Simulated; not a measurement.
# What SrHfO3 (Pm-3m) distorts into

Aim: this structure of SrHfO3 (Pm-3m) is to be tested for unstable modes, and one is followed downhill.

Method: DFT PBEsol, scalar-relativistic, plane waves, PAW; PAW set soft_1.

### 1. Set-up

The structure is cubic, space group Pm-3m (No. 221). The conventional cell has a = 4.106 Å, b = 4.106 Å, c = 4.106 Å, α = 90.00°, β = 90.00°, γ = 90.00°. Sr has 12 O at 2.90 Å nearest. Nearest to Hf lie 6 O at 2.05 Å. Nearest to O lie 2 Hf at 2.05 Å and 4 Sr at 2.90 Å. Farther neighbours and most contacts between anions are not listed.

### 2. Response at finite wavevector

The cell comes from relaxations at this level that are not shown. Stability and thermal properties need the whole zone. Linear response on a 4×4×4 q mesh gives force constants as far as a supercell of that size would, and the tensors from the zone-centre run are typed in so that the long-range dipole term is interpolated apart.

Input file input.yaml:

```yaml
crystal:
  lattice:
    - [4.1062438811, 0.0, 0.0]
    - [0.0, 4.1062438811, 0.0]
    - [0.0, 0.0, 4.1062438811]
  atoms:
    - { symbol: Sr, position: [0.5, 0.5, 0.5] }
    - { symbol: Hf, position: [0.0, 0.0, 0.0] }
    - { symbol: O, position: [0.5, 0.0, 0.0] }
    - { symbol: O, position: [0.0, 0.5, 0.0] }
    - { symbol: O, position: [0.0, 0.0, 0.5] }
kpoints:
  mp_grid: { grid: [8, 8, 8] }
hamiltonian:
  xc: pbesol
  pseudopotentials: { kind: paw, paw: { folder: soft_1 }, xc_functional: pbe }
scf:
  occupations: { method: fixed }
output:
  eigenvalues: true
phonons:
  method: dfpt
  qmesh: [4, 4, 4]
  temperatures: { t_max: 1000, t_step: 50 }
  qpath:
    path:
      - [[0.0, 0.0, 0.0], [0.0, 0.5, 0.0], [0.5, 0.5, 0.0], [0.0, 0.0, 0.0], [0.5, 0.5, 0.5], [0.0, 0.5, 0.0]]
      - [[0.5, 0.5, 0.5], [0.5, 0.5, 0.0]]
    npoints: 10
  non_analytic_term:
    high_frequency_dielectric_tensor: [[4.4716, 0.0, 0.0], [0.0, 4.4716, 0.0], [0.0, 0.0, 4.4716]]
    born_effective_charges:
      - { species: Sr, tensor: [[2.5895, 0.0, 0.0], [0.0, 2.5895, 0.0], [0.0, 0.0, 2.5895]] }
      - { species: Hf, tensor: [[5.7673, 0.0, 0.0], [0.0, 5.7673, 0.0], [0.0, 0.0, 5.7673]] }
      - { species: O, tensor: [[-4.6434, 0.0, 0.0], [0.0, -1.8567, 0.0], [0.0, 0.0, -1.8567]] }
      - { species: O, tensor: [[-1.8567, 0.0, 0.0], [0.0, -4.6434, 0.0], [0.0, 0.0, -1.8567]] }
      - { species: O, tensor: [[-1.8567, 0.0, 0.0], [0.0, -1.8567, 0.0], [0.0, 0.0, -4.6434]] }
    source: "zone-centre run at this cell"
```

The run is started by

```
> dft run input.yaml --threads 4 --pin off --max-ram 10240MiB --backend cpu --events-out ev --progress --plain --runs-dir out
```

Numbers of over 12 decimals in the logs are rounded to 6 here.

What it wrote:

```text
Engine: dft, aarch64-unknown-linux-gnu
Pseudopotentials: kind: paw
Pseudopotential: Sr, paw, valence charge 10, recommended cutoff 420 eV (normal), soft_1/Sr.paw
Pseudopotential: Hf, paw, valence charge 26, recommended cutoff 420 eV (normal), soft_1/Hf.paw
Pseudopotential: O, paw, valence charge 6, recommended cutoff 420 eV (normal), soft_1/O.paw
Functional definition: PBEsol
  exchange = pbesol_x
  correlation = pbesol_c
Crystal: 5 atoms, lattice volume = 69.236 Å³
Basis set: ecut = 420 eV, 1357 PW (Γ), exchange–correlation on 60×60×60 points (8 copies of the dense FFT grid, shifted against one another)
Bands: 33, of which v1, the nominal top of the filled ones, is band 27 counted from 1 (26 counted from 0)
Symmetry: 48 space group operations
k-points: 35 of 512
Non-local potential: Sr, projectors of the file, l = 0: 3, l = 1: 2, l = 2: 2
Non-local potential: Hf, projectors of the file, l = 0: 3, l = 1: 2, l = 2: 2, l = 3: 3
Non-local potential: O, projectors of the file, l = 0: 2, l = 1: 2, l = 2: 1
PAW form: soft (Blöchl's): semilocal exchange-correlation on the pseudo side does not see the compensation charge
PAW frozen core: Sr, regenerated for the run's functional, and the local potential with it (the file was generated under x = pbe(κ = 0.804, μ = 0.219515), c = pbe(β = 0.066725))
PAW frozen core: Hf, regenerated for the run's functional, and the local potential with it (the file was generated under x = pbe(κ = 0.804, μ = 0.219515), c = pbe(β = 0.066725))
PAW frozen core: O, regenerated for the run's functional, and the local potential with it (the file was generated under x = pbe(κ = 0.804, μ = 0.219515), c = pbe(β = 0.066725))
PAW one-centre angular grid: Sr, 110 points (default); XC on 64 Gauss nodes
PAW one-centre angular grid: Hf, 590 points (default); XC on 64 Gauss nodes
PAW one-centre angular grid: O, 110 points (default); XC on 64 Gauss nodes
Initial density: superposition of atomic densities (chi_scale 0.1, normalization cell, long waves kept (reshape's long-wave potential 0.00 eV rms))
Initial wavefunctions: pseudopotential atomic-orbital guess
Functional: x = pbesol(κ = 0.804, μ = 0.123457), c = pbesol(β = 0.046)
SCF iter   1: F=—  HF=-20784.020179 eV  |F-HF|=—  |Δ(HF+E_count)|=         —  Δρ=9.19e-2  dr2=4.77e0  ethr=3.10e-3  ⟨swp⟩=5.1  Hψ=4339  notcnv=0  defer=110
preconditioner: auto → Resta (q_TF=auto, 2.618 Å⁻¹)  ε∞=4.7  [insulator: Δε(μ)=2.194 eV  Ē_g=15.450 eV  n_scr=18 (ndim 8)  ℏωp=29.6 eV  f_vac=0.000  ε∞_Penn≈4.7]
SCF iter   2: F=—  HF=-20782.960507 eV  |F-HF|=—  |Δ(HF+E_count)|=    1.06e0  Δρ=3.39e-2  dr2=6.99e-1  ethr=3.10e-3  ⟨swp⟩=2.8  Hψ=2575  notcnv=0  defer=105
SCF iter   3: F=—  HF=-20782.799260 eV  |F-HF|=—  |Δ(HF+E_count)|=   1.61e-1  Δρ=1.88e-2  dr2=2.10e-1  ethr=1.29e-3  ⟨swp⟩=2.0  Hψ=1778  notcnv=0  defer=120
SCF iter   4: F=—  HF=-20782.772916 eV  |F-HF|=—  |Δ(HF+E_count)|=   2.63e-2  Δρ=6.10e-3  dr2=1.35e-2  ethr=3.88e-4  ⟨swp⟩=3.0  Hψ=2195  notcnv=0  defer=127
SCF iter   5: F=—  HF=-20782.779760 eV  |F-HF|=—  |Δ(HF+E_count)|=   6.84e-3  Δρ=2.40e-3  dr2=3.39e-3  ethr=2.51e-5  ⟨swp⟩=2.0  Hψ=1945  notcnv=0  defer=134
SCF iter   6: F=—  HF=-20782.780317 eV  |F-HF|=—  |Δ(HF+E_count)|=   5.57e-4  Δρ=4.06e-4  dr2=1.16e-4  ethr=6.28e-6  ⟨swp⟩=2.2  Hψ=2126  notcnv=0  defer=134
SCF iter   7: F=—  HF=-20782.780477 eV  |F-HF|=—  |Δ(HF+E_count)|=   1.61e-4  Δρ=1.58e-4  dr2=1.88e-5  ethr=2.14e-7  ⟨swp⟩=2.0  Hψ=2046  notcnv=0  defer=120
SCF iter   8: F=—  HF=-20782.780501 eV  |F-HF|=—  |Δ(HF+E_count)|=   2.41e-5  Δρ=5.14e-5  dr2=2.14e-6  ethr=3.48e-8  ⟨swp⟩=2.0  Hψ=1972  notcnv=0  defer=87
SCF iter   9: F=—  HF=-20782.780495 eV  |F-HF|=—  |Δ(HF+E_count)|=   6.04e-6  Δρ=1.07e-5  dr2=1.04e-7  ethr=3.95e-9  ⟨swp⟩=2.3  Hψ=1901  notcnv=0  defer=75
SCF iter  10: F=—  HF=-20782.780495 eV  |F-HF|=—  |Δ(HF+E_count)|=   3.98e-9  Δρ=1.62e-6  dr2=1.32e-9  ethr=1.93e-10  ⟨swp⟩=2.2  Hψ=1886  notcnv=0  defer=75
SCF iter  11: F=—  HF=-20782.780495 eV  |F-HF|=—  |Δ(HF+E_count)|=  6.08e-10  Δρ=3.17e-7  dr2=5.14e-11  ethr=2.44e-12  ⟨swp⟩=2.3  Hψ=2031  notcnv=0  defer=75
SCF iter  12: F=—  HF=-20782.780495 eV  |F-HF|=—  |Δ(HF+E_count)|=  1.09e-11  Δρ=1.51e-7  dr2=1.07e-11  ethr=1.00e-12  ⟨swp⟩=15.7  Hψ=8139  notcnv=0
SCF iter  13: F=-20782.780495 eV  HF=-20782.780495 eV  |F-HF|=7.28e-12  |Δ(HF+E_count)|=  7.28e-12  Δρ=1.79e-8  dr2=1.23e-13  ethr=1.00e-12  ⟨swp⟩=6.0  Hψ=5133  notcnv=0
SCF 1 converged in 13 iterations: F = -20782.780495 eV  dr2 = 1.23e-13
  greatest PAW one-centre occupation: 0.999 electrons in one spin orbital (limit 2), on the Hf atom at site 1 (counted from 0), in its partial waves of l = 0
NSCF: frozen V_eff on 35 k-points
NSCF: frozen V_eff on 125 k-points
DFPT response loops at q = (0, 0, 0) (fractional): preconditioner auto → none (the input reference at scf.mixing.eps_inf says where Resta's filter doesn't serve); β = 0.50; Broyden in place of MSR1
NSCF: frozen V_eff on 400 k-points
DFPT response loops at q = (0, 0, 0.25) (fractional): preconditioner auto → Resta (q_TF=auto, 2.618 Å⁻¹)  ε∞=4.0 (no band partly filled); β = 1.00, the filter's whole step (`scf.mixing.beta` (0.50) is not read by the response loops at its default; to damp them type it under 1.00, their step now; it binds the ground state too); Broyden in place of MSR1
NSCF: frozen V_eff on 250 k-points
DFPT response loops at q = (0, 0, -0.5) (fractional): mixed as the last ones told, above
NSCF: frozen V_eff on 640 k-points
DFPT response loops at q = (0, 0.25, 0.25) (fractional): mixed as the last ones told, above
NSCF: frozen V_eff on 400 k-points
DFPT response loops at q = (0, 0.25, -0.5) (fractional): mixed as the last ones told, above
NSCF: frozen V_eff on 250 k-points
DFPT response loops at q = (0, -0.5, -0.5) (fractional): mixed as the last ones told, above
NSCF: frozen V_eff on 1024 k-points
DFPT response loops at q = (0.25, 0.25, 0.25) (fractional): preconditioner auto → none (the input reference at scf.mixing.eps_inf says where Resta's filter doesn't serve); β = 0.50; Broyden in place of MSR1
NSCF: frozen V_eff on 640 k-points
DFPT response loops at q = (0.25, 0.25, -0.5) (fractional): preconditioner auto → Resta (q_TF=auto, 2.618 Å⁻¹)  ε∞=4.0 (no band partly filled); β = 1.00, the filter's whole step (`scf.mixing.beta` (0.50) is not read by the response loops at its default; to damp them type it under 1.00, their step now; it binds the ground state too); Broyden in place of MSR1
NSCF: frozen V_eff on 400 k-points
DFPT response loops at q = (0.25, -0.5, -0.5) (fractional): mixed as the last ones told, above
NSCF: frozen V_eff on 250 k-points
DFPT response loops at q = (-0.5, -0.5, -0.5) (fractional): preconditioner auto → none (the input reference at scf.mixing.eps_inf says where Resta's filter doesn't serve); β = 0.50; Broyden in place of MSR1
SCF converged after 13 iterations
Free energy (F): -20782.780495 eV
Harris-Foulkes:  -20782.780495 eV  (|F-HF|=7.28e-12)
Internal energy: -20782.780495 eV  (E = F + TS)
E sigma→0 (E₀):  -20782.780495 eV
Fermi energy:    10.345416 eV
--- Per-component energies (eV) ---
  E_band       = -152.080130
  E_kinetic    = 1145.115203
  E_local      = -9516.679197  (includes V_loc(G=0)·N_el)
  E_nonlocal   = 464.288178
  E_hartree    = 4341.737270
  E_xc         = -651.962753
  E_vxc        = -684.174891  (∫ρ·V_xc dr)
  E_paw        = -10692.054576  (= ΣΔE_a)
  E_vpaw       = -244.106274  (= ΣTr[D̂ρ^β])
  E_aug_tail   = 0.002306  (compensation charges beyond the density's cutoff)
  E_ewald      = -5874.718195
  E_core_change = 1.491268  (= ΣΔE_core)
  E_smearing   = -0.000000  (= −TS)
  E_closure    = 0.000000  (closes the sum)
  Σ components = -20782.780495   (vs F -20782.780495, Δ=0.00e0)
--- Band table (eV; the first three rows and the last of 35) ---
  k-point 0: bands = [... 23 lower, 9.3645, 10.1693, 10.1693, 10.1693, 14.0693, 14.0693, 14.0693, 14.9104, ... 2 higher]
  k-point 1: bands = [... 23 lower, 9.2511, 9.6540, 10.1144, 10.1144, 14.1375, 14.4587, 14.4587, 15.2575, ... 2 higher]
  k-point 2: bands = [... 23 lower, 8.8342, 9.0011, 10.0330, 10.0330, 14.3202, 15.3863, 15.3863, 15.9450, ... 2 higher]
  k-point 34: bands = [... 23 lower, 6.8131, 10.3454, 10.3454, 10.3454, 16.5501, 16.5501, 16.5501, 18.6052, ... 2 higher]
--- Phonons (Γ-DFPT): 4 representative perturbations + reference (Σ response iterations 12) ---
  ASR residual: 2.061e-5 → 0.000e0 eV/Å²; symmetrization residual: 3.334e-6 eV/Å²
  ASR residual per site (eV/Å²): 8.54e-6 1.97e-5 2.06e-5 2.06e-5 2.06e-5
  Γ frequencies (cm⁻¹): -58.73 -58.73 -58.73 0.00 0.00 0.00 120.14 120.14 120.14 179.47 179.47 179.47 587.72 587.72 587.72
--- Phonons (arbitrary-q DFPT): 10 irreducible q on the 4×4×4 mesh ---
  q = [0.0000, 0.0000, 0.0000] (star 1, of the zone-centre solve; hermiticity 3.67e-7, symmetrization 4.55e-12): -58.73 -58.73 -58.73 -0.00 0.00 0.00 120.14 120.14 120.14 179.47 179.47 179.47 587.72 587.72 587.72
  q = [0.0000, 0.0000, 0.2500] (star 6, 9 solved perturbations in 1560 linear systems a pass and spin channel, the states on 200 of 512 k-point pairs; hermiticity 1.58e-7, symmetrization 5.62e-13): -14.18 -14.18 51.58 51.58 114.11 144.65 149.15 153.06 153.06 201.87 201.87 360.90 583.86 583.86 777.68
  q = [0.0000, 0.0000, -0.5000] (star 3, 9 solved perturbations in 975 linear systems a pass and spin channel, the states on 125 of 512 k-point pairs; hermiticity 1.10e-7, symmetrization 3.57e-12): 46.19 46.19 64.77 64.77 144.50 156.88 156.88 170.92 176.89 240.46 240.46 372.11 579.66 579.66 798.27
  q = [0.0000, 0.2500, 0.2500] (star 12, 9 solved perturbations in 2460 linear systems a pass and spin channel, the states on 320 of 512 k-point pairs; hermiticity 1.59e-7, symmetrization 1.28e-13): -60.96 38.95 39.03 84.85 88.76 130.31 140.61 194.48 205.49 239.97 250.83 370.40 580.06 624.35 798.78
  q = [0.0000, 0.2500, -0.5000] (star 12, 15 solved perturbations on 200 of 512 k-point pairs; hermiticity 9.08e-8, symmetrization 2.97e-14): -85.79 43.06 55.94 61.66 96.89 134.42 171.41 200.84 241.10 259.01 286.45 379.30 575.91 631.10 818.40
  q = [0.0000, -0.5000, -0.5000] (star 3, 9 solved perturbations in 975 linear systems a pass and spin channel, the states on 125 of 512 k-point pairs; hermiticity 1.24e-7, symmetrization 2.23e-13): -163.58 -19.39 -19.39 63.98 104.61 166.96 166.96 241.82 241.82 301.89 301.89 386.79 571.82 649.82 838.46
  q = [0.2500, 0.2500, 0.2500] (star 8, 4 solved perturbations in 1376 linear systems a pass and spin channel, the states on 512 of 512 k-point pairs; hermiticity 7.02e-8, symmetrization 1.57e-12): -70.54 -39.11 -39.11 66.38 66.38 76.75 178.98 192.05 192.05 299.07 299.07 370.85 620.24 620.24 817.43
  q = [0.2500, 0.2500, -0.5000] (star 12, 9 solved perturbations in 2460 linear systems a pass and spin channel, the states on 320 of 512 k-point pairs; hermiticity 1.10e-7, symmetrization 5.81e-13): -108.29 -67.72 -17.56 57.98 59.79 80.59 182.17 186.06 238.74 314.86 327.49 375.25 616.06 632.69 835.22
  q = [0.2500, -0.5000, -0.5000] (star 6, 9 solved perturbations in 1560 linear systems a pass and spin channel, the states on 200 of 512 k-point pairs; hermiticity 1.38e-7, symmetrization 2.68e-13): -169.75 -93.24 -93.24 67.44 67.80 67.80 177.61 236.13 236.13 342.54 342.54 376.41 618.57 645.18 852.04
  q = [-0.5000, -0.5000, -0.5000] (star 1, 4 solved perturbations in 350 linear systems a pass and spin channel, the states on 125 of 512 k-point pairs; hermiticity 1.31e-7, symmetrization 4.01e-12): -175.84 -175.84 -175.84 68.29 68.29 68.29 230.33 230.33 230.33 365.51 365.51 365.51 640.48 640.48 866.08
  sum rule: each row above includes the acoustic sum rule's correction from the zone centre's row sums; it moved no ω² by more than (0.59 cm⁻¹)²
  mesh force constants: q→R imaginary residual 1.28e-18; ASR residual 2.061e-5 → 0.000e0 eV/Å²; symmetrization residual 3.908e-14 eV/Å²
  interpolated dispersion: 63 rows × 15 modes
  density of states and harmonic sums: on the 16×16×16 q-mesh, interpolated from the force constants of a 4×4×4 supercell (with the dipole–dipole term of supplied tensors)
  largest difference from the sums on the solved wave vectors: F 1.00e-1 eV, S 1.35e-4 and C_V 3.45e-5 eV/K
  zero-point energy: 0.239812 eV/cell   skipped modes (ω ≤ 0): 292, of them read as no rigid motion or as one in doubt: 289 (1.660e0 modes/cell left out, lowest -175.84 cm⁻¹)   left out of the sums: 1.11e-1 of the cell's modes: C_V's classical limit lies that fraction below 3 k_B per atom; for a crystal, a wire or a layer, F and S can be off by more, and a phonons.interpolated_qmesh denser along its periods is the remedy for the sampling
```

Elapsed: 17 min, on 4 threads of Arm Neoverse V1, shared host; peak memory 2.8 GiB; 67 min of CPU time.

Numbers from this step:

```
gap on the k-mesh                                       : 3.724 eV
volume per atom                                         : 13.85 Å³
sum-rule residual before enforcement                    : 2.06e-5 eV/Å²
lowest frequency on the path                            : -175.8 cm⁻¹
point group                                             : m-3m
highest frequency on the path or at a solved wavevector : 866.1 cm⁻¹
highest optical mode at the zone centre (no LO-TO term) : 587.7 cm⁻¹
lowest optical zone-centre mode                         : -58.73 cm⁻¹
lowest mode on the q mesh (acoustic modes at Γ apart)   : -175.8 cm⁻¹
```

Frequencies (cm⁻¹) solved at each irreducible wavevector; negative means imaginary. Frequencies by wavevector, by row:

| q in reciprocal lattice units | star | mode 1 | mode 2 | mode 3 | mode 4 | mode 13 | mode 14 | mode 15 |
| --- | --- | --- | --- | --- | --- | --- | --- | --- |
| 0 0 0 | 1 | -58.7 | -58.7 | -58.7 | 0 | 587.7 | 587.7 | 587.7 |
| 0 0 0.25 | 6 | -14.2 | -14.2 | 51.6 | 51.6 | 583.9 | 583.9 | 777.7 |
| 0 0 -0.5 | 3 | 46.2 | 46.2 | 64.8 | 64.8 | 579.7 | 579.7 | 798.3 |
| 0 0.25 0.25 | 12 | -61 | 39 | 39 | 84.8 | 580.1 | 624.4 | 798.8 |
| 0 0.25 -0.5 | 12 | -85.8 | 43.1 | 55.9 | 61.7 | 575.9 | 631.1 | 818.4 |
| 0 -0.5 -0.5 | 3 | -163.6 | -19.4 | -19.4 | 64 | 571.8 | 649.8 | 838.5 |
| 0.25 0.25 0.25 | 8 | -70.5 | -39.1 | -39.1 | 66.4 | 620.2 | 620.2 | 817.4 |
| 0.25 0.25 -0.5 | 12 | -108.3 | -67.7 | -17.6 | 58 | 616.1 | 632.7 | 835.2 |
| 0.25 -0.5 -0.5 | 6 | -169.8 | -93.2 | -93.2 | 67.4 | 618.6 | 645.2 | 852 |
| -0.5 -0.5 -0.5 | 1 | -175.8 | -175.8 | -175.8 | 68.3 | 640.5 | 640.5 | 866.1 |

Interpolated from a 4×4×4 q mesh, with the LO-TO term (at Γ the limit along the path; where Γ stands inside the path, tables give the limit on arrival). Phonon branches along the path, in cm⁻¹:

| point | branch 1 | branch 2 | branch 3 | branch 4 | branch 12 | branch 13 | branch 14 | branch 15 |
| --- | --- | --- | --- | --- | --- | --- | --- | --- |
| Γ | -59 | -59 | 0 | 0 | 348 | 588 | 588 | 752 |
| halfway | -14 | -14 | 52 | 52 | 361 | 584 | 584 | 778 |
| X | 46 | 46 | 65 | 65 | 372 | 580 | 580 | 798 |
| halfway | -86 | 43 | 56 | 62 | 379 | 576 | 631 | 818 |
| M | -164 | -19 | -19 | 64 | 387 | 572 | 650 | 838 |
| halfway | -61 | 39 | 39 | 85 | 370 | 580 | 624 | 799 |
| Γ | -59 | -59 | 0 | 0 | 348 | 588 | 588 | 752 |
| halfway | -70 | -39 | -39 | 66 | 371 | 620 | 620 | 817 |
| R | -176 | -176 | -176 | 68 | 366 | 640 | 640 | 866 |
| halfway | -108 | -68 | -18 | 58 | 375 | 616 | 633 | 835 |
| X | 46 | 46 | 65 | 65 | 372 | 580 | 580 | 798 |
| jump to R | -176 | -176 | -176 | 68 | 366 | 640 | 640 | 866 |
| halfway | -170 | -93 | -93 | 67 | 376 | 619 | 645 | 852 |
| M | -164 | -19 | -19 | 64 | 387 | 572 | 650 | 838 |

Symmetry leaves 10 wavevectors to solve. The lowest mode among them, the acoustic zeros apart, lies at q = (-0.5, -0.5, -0.5) and is imaginary, 175.8i cm⁻¹, so the energy falls along it.

### 3. The mode frozen in, largest atomic shift 0 Å

The mode followed lies at q = (0, -0.5, -0.5) with frequency 163.6i cm⁻¹, one of the unstable modes though not the softest. At small amplitude the distorted cell has space group no. 127 by a symmetry search on the positions. The undistorted cell that holds it gives the zero of energy on the same k mesh.

System of this step: SrHfO3. It takes space group Pm-3m (No. 221, cubic). Conventional cell: a = 4.106 Å, b = 4.106 Å, c = 4.106 Å, α = 90.00°, β = 90.00°, γ = 90.00°. Nearest to Sr lie 12 O at 2.90 Å. Nearest to Hf lie 6 O at 2.05 Å. Nearest to O lie 2 Hf at 2.05 Å and 4 Sr at 2.90 Å. Nearest to O lie 2 Hf at 2.05 Å and 4 Sr at 2.90 Å. Farther neighbours and most contacts between anions are not listed.

Input file input.yaml:

```yaml
crystal:
  lattice:
    - [-4.1062438811, 0.0, 0.0]
    - [0.0, -4.1062438811, -4.1062438811]
    - [0.0, -4.1062438811, 4.1062438811]
  atoms:
    - { symbol: Sr, position: [0.5, 0.0, 0.5] }
    - { symbol: Sr, position: [0.5, 0.5, 0.0] }
    - { symbol: Hf, position: [1.0, 0.5, 0.5] }
    - { symbol: Hf, position: [1.0, 1.0, 1.0] }
    - { symbol: O, position: [0.5, 0.0, 0.0] }
    - { symbol: O, position: [0.5, 0.5, 0.5] }
    - { symbol: O, position: [1.0, 0.75, 0.75] }
    - { symbol: O, position: [1.0, 0.25, 0.25] }
    - { symbol: O, position: [0.0, 0.75, 0.25] }
    - { symbol: O, position: [0.0, 0.25, 0.75] }
kpoints:
  mp_grid: { grid: [6, 4, 4] }
hamiltonian:
  xc: pbesol
  pseudopotentials: { kind: paw, paw: { folder: soft_1 }, xc_functional: pbe }
scf:
  occupations: { method: gaussian, width: 0.02 }
output:
  forces: true
  stress: true
  eigenvalues: true
```

What it wrote:

```text
[...]
Crystal: 10 atoms, lattice volume = 138.473 Å³
Basis set: ecut = 420 eV, 2713 PW (Γ), exchange–correlation on 60×80×80 points (8 copies of the dense FFT grid, shifted against one another)
Bands: 65, of which v1, the nominal top of the filled ones, is band 54 counted from 1 (53 counted from 0)
Symmetry: 32 space group operations
[...]
k-points: 24 of 96
[...]
k-point 0: bands = [... 50 lower, 10.1694, 10.1694, 10.1695, 10.2738, 14.0692, 14.0692, 14.0692, 14.9105, ... 5 higher]
  k-point 1: bands = [... 50 lower, 9.5719, 9.7670, 10.0439, 10.0856, 14.4952, 14.5477, 14.7107, 15.5620, ... 5 higher]
  k-point 2: bands = [... 50 lower, 9.7138, 9.7138, 9.7839, 9.7839, 15.5708, 15.5708, 15.5727, 15.5727, ... 5 higher]
  k-point 23: bands = [... 50 lower, 9.4964, 9.4964, 10.2738, 10.2738, 16.8802, 16.8802, 16.8802, 16.8802, ... 5 higher]
[key lines of the parts left out:]
SCF converged after 11 iterations
Free energy (F): -41565.560401 eV
Fermi energy:    12.207398 eV
P = ⅓ Tr σ = 0.0019 GPa (0.019 kbar)
```

Run time: 5.5 s. Hardware: 4 threads; peak memory 0.59 GiB.

This step gave:

| Quantity | Value |
| --- | --- |
| pressure | 0.001907 GPa |
| energy from the undistorted cell | 0 meV/atom |

At this level the gap is 3.72 eV on the k-mesh of the self-consistent run, which can miss the band edges.

[end of part 1 of 2]

[Logs are printed without paths, hosts, clocks, repeated set-up lines and the standing remarks that a program may print on its own settings, such as how far it seeks lower states.]

[Hosts, paths, dates, database ids (printed as entryN), source tags and the programs' standing remarks are cut or masked in the printed files.]
